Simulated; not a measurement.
System: Ba2CuWO6, space group I4/m.

```
Ba Cu W O
1.0
    -2.78210    2.78210    4.31815
     2.78210   -2.78210    4.31815
     2.78210    2.78210   -4.31815
Ba Cu W O
2 1 1 6
Direct
  0.75000 0.25000 0.50000
  0.25000 0.75000 0.50000
  0.00000 0.00000 0.00000
  0.50000 0.50000 0.00000
  0.23800 0.27200 0.51000
  0.27200 0.76200 0.03400
  0.76200 0.72800 0.49000
  0.72800 0.23800 0.96600
  0.28000 0.28000 0.00000
  0.72000 0.72000 0.00000
```

Computed with an electronic-structure code: PBEsol with U = 6 eV on Cu d; plane-wave spin-polarised DFT, collinear, default PAW files, self-consistent single point. Settings: cutoff 420 eV, 8×8×8 k-mesh, Fermi-Dirac occupations, smearing width 0.05 eV, initial order ferro +, supercell matrix ([1, 0, 0], [0, 1, 0], [0, 0, 1]), start orbitals atoms, PAW set soft 2, starting moments 0 0 1 0 0 0 0 0 0 0 μB. The run is spin-polarised. Functional: PBEsol with U = 6 eV on Cu d. The cell is a database entry; whether it is the phase that this substance takes at low temperature was not checked, so the results belong to this structure alone.

Question: Give the site moment at this level of theory.

The site moments add up to 0.98 μB, near the cell's 1.00 μB; the rest lies between the atoms. Symmetry leaves 5 kinds of site among the 10 atoms, and equivalent atoms carry values of equal size. Of the site moment by atom, the largest in size is 0.687 μB, on Cu3.

Site moment by atom:

```
atom  site moment (μB)
 Ba1            -0.001
 Ba2            -0.001
 Cu3             0.687
  W4             0.014
  O5             0.069
  O6             0.069
  O7             0.069
  O8             0.069
  O9             0.000
 O10             0.000
```

Run time: 31 s on 8 threads of Arm Neoverse V2, shared host (SCF, PBEsol+U, spin-polarised, Ba2CuWO6, 10 atoms, k-mesh 8×8×8, cutoff 420 eV).

[Logs and program files are shortened in this print: banners, set-up blocks, solver, clock and traceback lines can be left out without a mark of their own.]

[Logs are printed without paths, hosts, clocks, repeated set-up lines and the standing remarks that a program may print on its own settings, such as how far it seeks lower states.]

[Hosts, paths, dates, database ids (printed as entryN), source tags and the programs' standing remarks are cut or masked in the printed files.]

[Where a cell is said to come from a database of computed structures, the database is the Materials Project.]
